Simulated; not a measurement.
# AlFe3C: parallel and opposed starts

A self-consistent run ends on one state, which hangs on the start. Several orders of AlFe3C are therefore started and their energies compared.

Calculated with an electronic-structure code; PBEsol; plane-wave spin-polarised DFT, collinear, PAW, self-consistent single point; PAW set soft_1.

## (1) The starting structure

The structure is cubic, space group Pm-3m (No. 221). Conventional cell: a = 3.790 Å, b = 3.790 Å, c = 3.790 Å, α = 90.00°, β = 90.00°, γ = 90.00°. Nearest to Al lie 12 Fe at 2.68 Å. Nearest to Fe lie 2 C at 1.89 Å and 4 Al at 2.68 Å and 8 Fe at 2.68 Å. Nearest to C lie 6 Fe at 1.89 Å. Farther neighbours are not listed.

## (2) Run 1 (ferro +++)

The first start has every moment pointing the same way.

The input, input.yaml:

```yaml
crystal:
  lattice:
    - [3.78977536, 0.0, 0.0]
    - [0.0, 3.78977536, 0.0]
    - [0.0, 0.0, 3.78977536]
  atoms:
    - { symbol: Al, position: [0.0, 0.0, 0.0] }
    - { symbol: Fe, position: [0.0, 0.5, 0.5], spin: 2.8 }
    - { symbol: Fe, position: [0.5, 0.5, 0.0], spin: 2.8 }
    - { symbol: Fe, position: [0.5, 0.0, 0.5], spin: 2.8 }
    - { symbol: C, position: [0.5, 0.5, 0.5] }
magnetization:
  spin_polarized: true
kpoints:
  mp_grid: { grid: [10, 10, 10] }
hamiltonian:
  xc: pbesol
  pseudopotentials: { kind: paw, paw: { folder: soft_1 }, xc_functional: pbe }
scf:
  occupations: { method: fermi_dirac, width: 0.1 }
  lower_state_search: "off"
checkpoint:
  write: ground.run
  compress: false
  write_wavefunctions: false
  write_every: 100000
output:
  write_density: true
  write_potential: true
  elf: true
  volumetric_format: npy
```

Run with:

```sh
dft run input.yaml --threads 4 --pin off --max-ram 8192MiB --backend cpu --events-out ev --progress --plain --runs-dir out
```

Numbers of over 12 decimals in the logs are rounded to 6 here.

The program printed:

```text
Engine: dft, aarch64-unknown-linux-gnu
Pseudopotentials: kind: paw
Pseudopotential: Al, paw, valence charge 3, recommended cutoff 420 eV (normal), soft_1/Al.paw
Pseudopotential: Fe, paw, valence charge 16, recommended cutoff 420 eV (normal), soft_1/Fe.paw
Pseudopotential: C, paw, valence charge 4, recommended cutoff 420 eV (normal), soft_1/C.paw
Functional definition: PBEsol
  exchange = pbesol_x
  correlation = pbesol_c
Crystal: 5 atoms, lattice volume = 54.430 Å³
Basis set: ecut = 420 eV, 1045 PW (Γ)
Bands: 39, of which v1, the nominal top of the filled ones, is band 28 counted from 1 (27 counted from 0)
Symmetry: 48 space group operations
Space group: Pm-3m (ITA 221), of the structure as read, at distance tolerance 3.8e-5 Å
Magnetic group: BNS 221.92 (UNI 1594), of the structure as read, at distance tolerance 3.8e-5 Å
k-points: 56 of 1000
Non-local potential: Al, projectors of the file, l = 0: 2, l = 1: 2, l = 2: 1
Non-local potential: Fe, projectors of the file, l = 0: 3, l = 1: 2, l = 2: 3, l = 3: 1
Non-local potential: C, projectors of the file, l = 0: 2, l = 1: 2, l = 2: 1
PAW form: soft (Blöchl's): semilocal exchange-correlation on the pseudo side does not see the compensation charge
PAW frozen core: Al, regenerated for the run's functional, and the local potential with it (the file was generated under x = pbe(κ = 0.804, μ = 0.219515), c = pbe(β = 0.066725))
PAW frozen core: Fe, regenerated for the run's functional, and the local potential with it (the file was generated under x = pbe(κ = 0.804, μ = 0.219515), c = pbe(β = 0.066725))
PAW frozen core: C, regenerated for the run's functional, and the local potential with it (the file was generated under x = pbe(κ = 0.804, μ = 0.219515), c = pbe(β = 0.066725))
PAW one-centre angular grid: Al, 110 points (default); XC on 64 Gauss nodes
PAW one-centre angular grid: Fe, 590 points (default); XC on 64 Gauss nodes
PAW one-centre angular grid: C, 110 points (default); XC on 64 Gauss nodes
Initial density: superposition of atomic densities (chi_scale 0.1, normalization cell, long waves kept (reshape's long-wave potential 0.00 eV rms))
Starting moments: Σ|m| = 8.4 μB on 3 of 5 sites
Initial wavefunctions: pseudopotential atomic-orbital guess
Functional: x = pbesol(κ = 0.804, μ = 0.123457), c = pbesol(β = 0.046)
SCF iter   1: F=—  HF=-14118.996080 eV  |F-HF|=—  |Δ(HF+E_count)|=         —  Δρ=6.36e-2 (↑6.03e-2 ↓6.36e-2)  dr2=3.65e0  dr2_m=1.56e0  M=5.905 μB ∫|m|=6.400 μB  β_m=0.30  ethr=3.10e-3  ⟨swp⟩=6.0  Hψ=14995  notcnv=0  defer=1
preconditioner: auto → Kerker (q_TF=auto, 2.733 Å⁻¹)  [metal: Δε(μ)=0.019 eV  Ē_g=8.515 eV  σ=0.100 eV  W_gap=0.05  n_scr=18 (ndim 8)  ℏωp=28.0 eV  f_vac=0.000  D(μ)=4.19/eV (n_scr^D=56)]
spin=Collinear: Kerker preconditioning applied to the charge; magnetization (m = ρ↑ − ρ↓) channel mixes plain (no charge-response kernel on spin).
SCF iter   2: F=—  HF=-14118.826411 eV  |F-HF|=—  |Δ(HF+E_count)|=   1.70e-1  Δρ=5.18e-2 (↑5.18e-2 ↓5.01e-2)  dr2=1.78e0  dr2_m=1.13e0  M=5.595 μB ∫|m|=6.185 μB  β_m=0.30  ethr=3.10e-3  ⟨swp⟩=2.0  Hψ=6085  notcnv=0  defer=230
SCF iter   3: F=—  HF=-14118.544361 eV  |F-HF|=—  |Δ(HF+E_count)|=   2.82e-1  Δρ=4.46e-2 (↑4.46e-2 ↓4.39e-2)  dr2=2.10e-1  dr2_m=9.40e-1  M=5.209 μB ∫|m|=5.913 μB  β_m=0.30  ethr=3.10e-3  ⟨swp⟩=2.2  Hψ=6876  notcnv=0  defer=230
SCF iter   4: F=—  HF=-14118.609415 eV  |F-HF|=—  |Δ(HF+E_count)|=   6.51e-2  Δρ=3.79e-2 (↑3.79e-2 ↓3.61e-2)  dr2=6.46e-2  dr2_m=6.70e-1  M=4.990 μB ∫|m|=5.740 μB  β_m=0.30  ethr=3.81e-4  ⟨swp⟩=2.0  Hψ=6025  notcnv=0  defer=244
SCF iter   5: F=—  HF=-14118.662234 eV  |F-HF|=—  |Δ(HF+E_count)|=   5.28e-2  Δρ=3.14e-2 (↑3.14e-2 ↓3.07e-2)  dr2=2.78e-3  dr2_m=4.80e-1  M=4.803 μB ∫|m|=5.586 μB  β_m=0.30  ethr=1.18e-4  ⟨swp⟩=2.0  Hψ=6903  notcnv=0  defer=244
SCF iter   6: F=—  HF=-14118.716656 eV  |F-HF|=—  |Δ(HF+E_count)|=   5.44e-2  Δρ=2.78e-2 (↑2.78e-2 ↓2.74e-2)  dr2=1.52e-3  dr2_m=3.80e-1  M=4.613 μB ∫|m|=5.415 μB  β_m=0.30  ethr=5.05e-6  ⟨swp⟩=2.3  Hψ=7129  notcnv=0  defer=244
SCF iter   7: F=—  HF=-14118.756329 eV  |F-HF|=—  |Δ(HF+E_count)|=   3.97e-2  Δρ=2.47e-2 (↑2.47e-2 ↓2.46e-2)  dr2=3.22e-4  dr2_m=3.03e-1  M=4.446 μB ∫|m|=5.259 μB  β_m=0.30  ethr=2.77e-6  ⟨swp⟩=2.0  Hψ=6448  notcnv=0  defer=244
SCF iter   8: F=—  HF=-14118.786685 eV  |F-HF|=—  |Δ(HF+E_count)|=   3.04e-2  Δρ=2.26e-2 (↑2.24e-2 ↓2.26e-2)  dr2=5.70e-4  dr2_m=2.53e-1  M=4.284 μB ∫|m|=5.102 μB  β_m=0.30  ethr=5.86e-7  ⟨swp⟩=2.0  Hψ=7300  notcnv=0  defer=244
SCF iter   9: F=—  HF=-14118.810962 eV  |F-HF|=—  |Δ(HF+E_count)|=   2.43e-2  Δρ=2.08e-2 (↑2.05e-2 ↓2.08e-2)  dr2=1.05e-3  dr2_m=2.12e-1  M=4.137 μB ∫|m|=4.956 μB  β_m=0.30  ethr=5.86e-7  ⟨swp⟩=2.0  Hψ=7141  notcnv=0  defer=244
SCF iter  10: F=—  HF=-14118.830999 eV  |F-HF|=—  |Δ(HF+E_count)|=   2.00e-2  Δρ=1.92e-2 (↑1.89e-2 ↓1.92e-2)  dr2=2.16e-3  dr2_m=1.80e-1  M=4.001 μB ∫|m|=4.817 μB  β_m=0.30  ethr=5.86e-7  ⟨swp⟩=2.0  Hψ=7013  notcnv=0  defer=243
[...]
Mixer restart at iter 11: flushing history
spin-set hold released at iteration 11 (site moments contracting): the magnetisation degrees of freedom join the quasi-Newton model from the next iteration; the mixer history was flushed
SCF iter  12: F=—  HF=-14118.860530 eV  |F-HF|=—  |Δ(HF+E_count)|=   1.32e-2  Δρ=1.60e-2 (↑1.60e-2 ↓1.59e-2)  dr2=1.69e-3  dr2_m=1.25e-1  M=3.777 μB ∫|m|=4.577 μB  β_m=0.22  ethr=5.86e-7  ⟨swp⟩=2.1  Hψ=6872  notcnv=0  defer=243
SCF iter  13: F=—  HF=-14118.895565 eV  |F-HF|=—  |Δ(HF+E_count)|=   3.50e-2  Δρ=1.07e-2 (↑9.80e-3 ↓1.07e-2)  dr2=1.43e-3  dr2_m=5.16e-2  M=3.460 μB ∫|m|=4.207 μB  β_m=0.55  ethr=5.86e-7  ⟨swp⟩=2.6  Hψ=8379  notcnv=0  defer=242
SCF iter  14: F=—  HF=-14118.917214 eV  |F-HF|=—  |Δ(HF+E_count)|=   2.16e-2  Δρ=3.62e-3 (↑1.84e-3 ↓3.62e-3)  dr2=5.15e-3  dr2_m=2.50e-3  M=2.978 μB ∫|m|=3.572 μB  β_m=0.56  ethr=5.86e-7  ⟨swp⟩=3.0  Hψ=10043  notcnv=0  defer=233
SCF iter  15: F=—  HF=-14118.917485 eV  |F-HF|=—  |Δ(HF+E_count)|=   2.71e-4  Δρ=1.35e-3 (↑1.12e-3 ↓1.35e-3)  dr2=9.23e-5  dr2_m=6.64e-4  M=3.023 μB ∫|m|=3.624 μB  β_m=0.78  ethr=5.86e-7  ⟨swp⟩=2.0  Hψ=7389  notcnv=0  defer=235
SCF iter  16: F=—  HF=-14118.917777 eV  |F-HF|=—  |Δ(HF+E_count)|=   2.91e-4  Δρ=1.19e-3 (↑1.09e-3 ↓1.19e-3)  dr2=4.50e-5  dr2_m=6.32e-4  M=3.079 μB ∫|m|=3.686 μB  β_m=0.76  ethr=1.68e-7  ⟨swp⟩=2.0  Hψ=6734  notcnv=0  defer=235
SCF iter  17: F=—  HF=-14118.917990 eV  |F-HF|=—  |Δ(HF+E_count)|=   2.13e-4  Δρ=5.52e-4 (↑3.93e-4 ↓5.52e-4)  dr2=1.66e-5  dr2_m=1.09e-4  M=3.053 μB ∫|m|=3.650 μB  β_m=0.82  ethr=8.18e-8  ⟨swp⟩=2.0  Hψ=6557  notcnv=0  defer=235
SCF iter  18: F=—  HF=-14118.918038 eV  |F-HF|=—  |Δ(HF+E_count)|=   4.86e-5  Δρ=1.23e-4 (↑9.15e-5 ↓1.23e-4)  dr2=6.54e-7  dr2_m=5.48e-6  M=3.036 μB ∫|m|=3.627 μB  β_m=0.91  ethr=3.01e-8  ⟨swp⟩=2.4  Hψ=7151  notcnv=0  defer=235
SCF iter  19: F=—  HF=-14118.918041 eV  |F-HF|=—  |Δ(HF+E_count)|=   3.07e-6  Δρ=1.95e-5 (↑1.95e-5 ↓9.59e-6)  dr2=1.39e-7  dr2_m=7.32e-8  M=3.032 μB ∫|m|=3.621 μB  β_m=0.95  ethr=1.19e-9  ⟨swp⟩=2.1  Hψ=7239  notcnv=0  defer=236
SCF iter  20: F=-14118.918041 eV  HF=-14118.918041 eV  |F-HF|=1.68e-9  |Δ(HF+E_count)|=   1.88e-8  Δρ=2.37e-6 (↑2.37e-6 ↓1.87e-6)  dr2=2.47e-9  dr2_m=1.08e-9  M=3.031 μB ∫|m|=3.620 μB  ethr=1.82e-10  ⟨swp⟩=7.8  Hψ=12044  notcnv=0
SCF 1 converged in 20 iterations: F = -14118.918041 eV  dr2 = 2.47e-9
  greatest PAW one-centre occupation: 1.000 electrons in one spin orbital (limit 2), on the Fe atom at site 1 (counted from 0), in its partial waves of l = 1
SCF converged after 20 iterations
Magnetization: 3.0310 μB (29.0155 up, 25.9845 down)
Absolute magnetization: 3.6202 μB (∫|ρ↑−ρ↓|, with the PAW one-centre terms)
Spin contamination: 0.0486 ħ² per cell (⟨S²⟩ above its minimum at these occupations)
Per-site moments (μB) at R_I (Å): [(-0.082605, 1.105408), (1.007967, 0.781641168), (1.007967, 0.781641168), (1.007967, 0.781641168), (-0.091820, 0.781641168)]
Free energy (F): -14118.918041 eV
Harris-Foulkes:  -14118.918041 eV  (|F-HF|=1.68e-9)
Internal energy: -14118.756558 eV  (E = F + TS)
E sigma→0 (E₀):  -14118.837300 eV
Entropy (-TS):   -0.161484 eV (-32.297 meV/atom)
Fermi energy:    15.263444 eV
--- Per-component energies (eV) ---
  E_band       = -741.933229
  E_kinetic    = 1108.341774
  E_local      = -8168.321442  (includes V_loc(G=0)·N_el)
  E_nonlocal   = 903.369175
  E_hartree    = 3455.153995
  E_xc         = -416.498970
  E_vxc        = -516.038757  (∫ρ·V_xc dr)
  E_paw        = -4601.740160  (= ΣΔE_a)
  E_vpaw       = -979.591409  (= ΣTr[D̂ρ^β])
  E_aug_tail   = -0.002594  (compensation charges beyond the density's cutoff)
  E_ewald      = -6399.636181
  E_core_change = 0.577845  (= ΣΔE_core)
  E_smearing   = -0.161484  (= −TS)
  E_closure    = -0.000000  (closes the sum)
  Σ components = -14118.918041   (vs F -14118.918041, Δ=0.00e0)
--- Band table (eV; the first three rows and the last of 112) ---
  k-point 0 ↑: bands = [... 24 lower, 13.8474, 14.2402, 14.2402, 15.1629, 15.1629, 15.1629, 15.1818, 18.6578, ... 7 higher]
  k-point 1 ↑: bands = [... 24 lower, 13.8688, 14.2425, 14.2619, 15.1356, 15.1630, 15.2281, 15.2281, 18.3883, ... 7 higher]
  k-point 2 ↑: bands = [... 24 lower, 13.9086, 14.1200, 14.2469, 15.0001, 15.1633, 15.4225, 15.4225, 18.3132, ... 7 higher]
  k-point 55 ↓: bands = [... 24 lower, 14.2231, 14.2231, 15.5712, 15.5712, 16.2303, 16.2303, 16.2303, 18.2547, ... 7 higher]
```

Elapsed: 9.7 s, on 4 threads of Arm Neoverse V1, shared host; peak memory 0.45 GiB.

Site moment by atom:

```csv
atom,site moment (μB)
Al1,-0.08
Fe2,1.01
Fe3,1.01
Fe4,1.01
C5,-0.09
```

The run ends ferromagnetic, with moments up to 1.01 μB.

Spin density in the ac plane at fractional y = 0.500, with atoms of Fe and C within 0.2 Å of it.

Ten even steps from '_' (-0.1 e/Å³) to '@' (2.1 e/Å³), each cell a mean:
```
__________::++**==..________
__________........__________
____________________________
____________________________
::..______________________..
**--..__________________..==
@@++..__________________..**
%%==..__________________..++
--::____________________..::
____________________________
____________________________
____________......__________
__________::==++--..________
__________--%%@@**::________
```
Columns run along a (3.8 Å), rows up along c (3.8 Å). Atoms in or near the plane, at fractional coordinates: Fe at (0.00, 0.50), Fe at (0.50, 0.00), C at (0.50, 0.50).

Valence density in the ac plane at fractional y = 0.500, with atoms of Fe and C within 0.2 Å of it. It is the smooth field of the valence electrons, not physical close to the nuclei.

Ten even steps from '_' (0 e/Å³) to '@' (27 e/Å³), each cell a mean:
```
__________..++##==..________
____________::::..__________
____________________________
____________________________
....______________________..
**--..__________________..==
@@**..__________________::##
##==..__________________::++
::..______________________..
____________________________
____________________________
____________......__________
__________..==**--..________
__________::##@@**..________
```
Columns run along a (3.8 Å), rows up along c (3.8 Å). Atoms in or near the plane, at fractional coordinates: Fe at (0.00, 0.50), Fe at (0.50, 0.00), C at (0.50, 0.50).

ELF in the ac plane at fractional y = 0.500, with atoms of Fe and C within 0.2 Å of it. It is the smooth field of the valence electrons, not physical close to the nuclei.

Values, 14 rows by 14 columns, each cell a mean:
```
0.30 0.30 0.27 0.19 0.23 0.41 0.68 0.78 0.61 0.35 0.21 0.21 0.28 0.30
0.27 0.29 0.30 0.22 0.18 0.26 0.42 0.48 0.37 0.23 0.18 0.25 0.30 0.28
0.20 0.22 0.27 0.28 0.21 0.19 0.25 0.27 0.23 0.19 0.23 0.29 0.25 0.21
0.23 0.20 0.18 0.27 0.38 0.43 0.47 0.48 0.46 0.42 0.36 0.23 0.18 0.21
0.41 0.32 0.20 0.23 0.49 0.68 0.70 0.69 0.70 0.65 0.42 0.19 0.23 0.35
0.71 0.56 0.32 0.25 0.54 0.70 0.48 0.35 0.56 0.70 0.46 0.23 0.37 0.61
0.88 0.72 0.41 0.28 0.56 0.65 0.22 0.05 0.35 0.69 0.48 0.27 0.48 0.78
0.79 0.63 0.36 0.27 0.55 0.68 0.38 0.22 0.48 0.70 0.47 0.25 0.42 0.68
0.48 0.38 0.23 0.23 0.50 0.70 0.68 0.65 0.70 0.68 0.43 0.19 0.26 0.41
0.26 0.22 0.18 0.26 0.41 0.50 0.55 0.56 0.54 0.49 0.38 0.21 0.18 0.23
0.19 0.19 0.24 0.29 0.26 0.23 0.27 0.28 0.25 0.23 0.27 0.28 0.22 0.19
0.26 0.28 0.31 0.24 0.18 0.23 0.36 0.41 0.32 0.20 0.18 0.27 0.30 0.27
0.30 0.30 0.28 0.19 0.22 0.38 0.63 0.72 0.56 0.32 0.20 0.22 0.29 0.30
0.31 0.30 0.26 0.19 0.26 0.48 0.79 0.88 0.71 0.41 0.23 0.20 0.27 0.30
```
Columns run along a (3.8 Å), rows up along c (3.8 Å). Atoms in or near the plane, at fractional coordinates: Fe at (0.00, 0.50), Fe at (0.50, 0.00), C at (0.50, 0.50).

## (3) Start 2: ferri ++−

Opposed moments come next; the k mesh has the same density, so that energies compare.

input.yaml, as its differences from that of step 2:

```diff
@@ -9,3 +9,3 @@
     - { symbol: Fe, position: [0.5, 0.5, 0.0], spin: 2.8 }
-    - { symbol: Fe, position: [0.5, 0.0, 0.5], spin: 2.8 }
+    - { symbol: Fe, position: [0.5, 0.0, 0.5], spin: -2.8 }
     - { symbol: C, position: [0.5, 0.5, 0.5] }
@@ -26,6 +26 @@
   write_every: 100000
-output:
-  write_density: true
-  write_potential: true
-  elf: true
-  volumetric_format: npy
```

The program printed:

```text
[...]
Crystal: 5 atoms, lattice volume = 54.430 Å³
Basis set: ecut = 420 eV, 1045 PW (Γ)
Bands: 39, of which v1, the nominal top of the filled ones, is band 28 counted from 1 (27 counted from 0)
Symmetry: 16 space group operations
[...]
k-points: 126 of 1000
[...]
Starting moments: Σ|m| = 8.4 μB on 3 of 5 sites
[...]
SCF iter   1: F=—  HF=-14118.994857 eV  |F-HF|=—  |Δ(HF+E_count)|=         —  Δρ=6.66e-2 (↑6.66e-2 ↓6.13e-2)  dr2=3.70e0  dr2_m=1.62e0  M=2.341 μB ∫|m|=6.383 μB  β_m=0.30  ethr=3.10e-3  ⟨swp⟩=5.2  Hψ=33086  notcnv=0  defer=93
[...]
SCF iter  38: F=-14118.918041 eV  HF=-14118.918041 eV  |F-HF|=1.95e-8  |Δ(HF+E_count)|=   6.51e-9  Δρ=5.35e-6 (↑3.02e-6 ↓5.35e-6)  dr2=1.90e-8  dr2_m=2.26e-9  M=3.031 μB ∫|m|=3.620 μB  ethr=1.82e-10  ⟨swp⟩=1.5  Hψ=21172  notcnv=0
SCF 1 converged in 38 iterations: F = -14118.918041 eV  dr2 = 1.90e-8
[...]
SCF converged after 38 iterations
Magnetization: 3.0309 μB (29.0154 up, 25.9846 down)
Absolute magnetization: 3.6200 μB (∫|ρ↑−ρ↓|, with the PAW one-centre terms)
[...]
Per-site moments (μB) at R_I (Å): [(-0.082598, 1.105408), (1.007941, 0.781641168), (1.007941, 0.781641168), (1.007859, 0.781641168), (-0.091814, 0.781641168)]
Free energy (F): -14118.918041 eV
[...]
Internal energy: -14118.756552 eV  (E = F + TS)
E sigma→0 (E₀):  -14118.837297 eV
Entropy (-TS):   -0.161490 eV (-32.298 meV/atom)
Fermi energy:    15.263424 eV
[...]
```

Wall time 31 s (4 threads); peak memory 0.61 GiB; 1.9 min of CPU time.

Site moment by atom:

```csv
atom,site moment (μB)
Al1,-0.08
Fe2,1.01
Fe3,1.01
Fe4,1.01
C5,-0.09
```

The run ends ferromagnetic, with moments up to 1.01 μB; some typed moments turned over.

## (4) Run 3 (antiferro q=(0,0,1/2) +−+−−+)

Wavevectors q are in fractions of the reciprocal vectors of the first cell as typed.

This order needs a doubled cell of 10 atoms.

input.yaml, the sections that differ from step 3:

```yaml
crystal:
  lattice:
    - [3.78977536, 0.0, 0.0]
    - [0.0, 3.78977536, 0.0]
    - [0.0, 0.0, 7.57955072]
  atoms:
    - { symbol: Al, position: [0.0, 0.0, 0.0] }
    - { symbol: Al, position: [0.0, 0.0, 0.5] }
    - { symbol: Fe, position: [0.0, 0.5, 0.25], spin: 2.8 }
    - { symbol: Fe, position: [0.0, 0.5, 0.75], spin: -2.8 }
    - { symbol: Fe, position: [0.5, 0.5, 0.0], spin: 2.8 }
    - { symbol: Fe, position: [0.5, 0.5, 0.5], spin: -2.8 }
    - { symbol: Fe, position: [0.5, 0.0, 0.25], spin: -2.8 }
    - { symbol: Fe, position: [0.5, 0.0, 0.75], spin: 2.8 }
    - { symbol: C, position: [0.5, 0.5, 0.25] }
    - { symbol: C, position: [0.5, 0.5, 0.75] }
kpoints:
  mp_grid: { grid: [10, 10, 5] }
# magnetization, hamiltonian, scf, checkpoint: as in step 3
```

The program printed:

```text
[...]
Crystal: 10 atoms, lattice volume = 108.861 Å³
Basis set: ecut = 420 eV, 2089 PW (Γ)
Bands: 77, of which v1, the nominal top of the filled ones, is band 55 counted from 1 (54 counted from 0)
Symmetry: 8 space group operations
[...]
k-points: 63 of 500 (time reversal used)
[...]
Starting moments: Σ|m| = 16.8 μB on 6 of 10 sites
[...]
Free energy (F): -28237.720382 eV
[...]
Internal energy: -28237.367623 eV  (E = F + TS)
E sigma→0 (E₀):  -28237.544002 eV
Entropy (-TS):   -0.352759 eV (-35.276 meV/atom)
Fermi energy:    15.131870 eV
[...]
[key lines of the parts left out:]
SCF converged after 26 iterations
Magnetization: 0.0000 μB (55.0000 up, 55.0000 down)
```

Elapsed: 39 s, on 4 threads; peak memory 0.85 GiB; 2.5 min of CPU time.

Site moment by atom:

```csv
atom,site moment (μB)
Al1,-0.016
Al2,0.016
Fe3,0.850
Fe4,-0.850
Fe5,0.871
Fe6,-0.871
Fe7,-0.850
Fe8,0.850
C9,0.000
C10,0.000
```

The run ends antiferromagnetic, with moments up to 0.871 μB, 11.6 meV an atom above the first run in free energy.

[end of part 1 of 2]

[Logs and program files are shortened in this print: banners, set-up blocks, solver, clock and traceback lines can be left out without a mark of their own.]

[Logs are printed without paths, hosts, clocks, repeated set-up lines and the standing remarks that a program may print on its own settings, such as how far it seeks lower states.]

[Hosts, paths, dates, database ids (printed as entryN), source tags and the programs' standing remarks are cut or masked in the printed files.]

[Where a cell is said to come from a database of computed structures, the database is the Materials Project.]
